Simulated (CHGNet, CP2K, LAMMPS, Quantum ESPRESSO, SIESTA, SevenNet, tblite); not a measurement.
# Bulk modulus two ways: a static frame of liquid mixture of pyridine and H2O from 300 K (123 atoms), QE, PBE+D3(BJ)

The cell holds 123 atoms (15 C, 3 N, 75 H and 30 O). Recipe: 3 pyridine, 30 H2O placed at random, at 0.994 g/cm³; overlaps pushed apart, then 10 ps at 450 K with MMFF94 bonds, angles, torsions, charges and radii (Halgren, J. Comput. Chem. 17, 490 (1996)) in harmonic and 12-6 forms; SPC/E water (Berendsen, Grigera and Straatsma, J. Phys. Chem. 91, 6269 (1987)). Snapshot after 20 ps at 300 K and fixed volume. Then the atoms were relaxed with SevenNet 0 in the fixed cell.

Calculated with Quantum ESPRESSO 7.5: PBE+D3(BJ); plane waves, SSSP efficiency, 60/480 Ry; k-points Γ. The cell is scaled evenly by ±3 % in volume, and SevenNet 0 relaxes the atoms at each volume before the single point.

| volume (Å³/atom) | energy less the middle row's (meV/atom) | pressure (GPa) |
| --- | --- | --- |
| 10.246 | 0.277 | -0.089 |
| 10.563 | 0.000 | -0.448 |
| 10.880 | 0.286 | -0.721 |

Task: Find the bulk modulus at the middle volume from the pressures and from the energies, and check the printed pressure against the slope of the energy (1 meV/Å³ = 0.16022 GPa).

**Working.**

The step is h = 0.3169 Å³. From pressures: B = −V dP/dV = 10.563 × (-0.089 − (-0.721)) / (2 × 0.3169) = 10.5 GPa.

From energies: B = V d²E/dV² = 10.563 × (0.277 + (0.286)) / 0.3169² = 59.28 meV/Å³ = 9.50 GPa.

Slope: P = −dE/dV = −(0.286 − (0.277)) / (2 × 0.3169) = -0.0139 meV/Å³ = 0.00 GPa, against -0.45 GPa printed.

The two moduli agree within 10 %.

A central difference over ±3 % overstates P by about B(1 + B′)(0.03)²/6, some 0.01 GPa for B′ = 4, which is small against the gap found. The atoms follow SevenNet 0, so this level's forces do work along the path, which enters the energies but not the printed pressures. A stress printed at a finite cutoff holds the number of plane waves fixed and tends to come out low, which is the sign found here.

Limits: three points, a static cell at zero temperature, the cell shape held.

Measured cost of this study's runs, whether or not they are used above (H25C5NO10, 123 atoms), on shared hosts:

| program | run | level | k-mesh | hardware | runs | wall time |
| --- | --- | --- | --- | --- | --- | --- |
| Quantum ESPRESSO's pw.x | SCF | PBE+D3(BJ) | 1×1×1 | 2 MPI ranks of Arm Neoverse V2 | 3 | 2.8 to 2.9 min each |

[Hosts, paths, dates, database ids (printed as entryN), source tags and the programs' standing remarks are cut or masked in the printed files.]

[The MMFF94 radii named for the starting cell were scaled by 0.96; in molecules described by MMFF94, hydrogen bound to N, O or S took a small fixed 12-6 site in their place.]
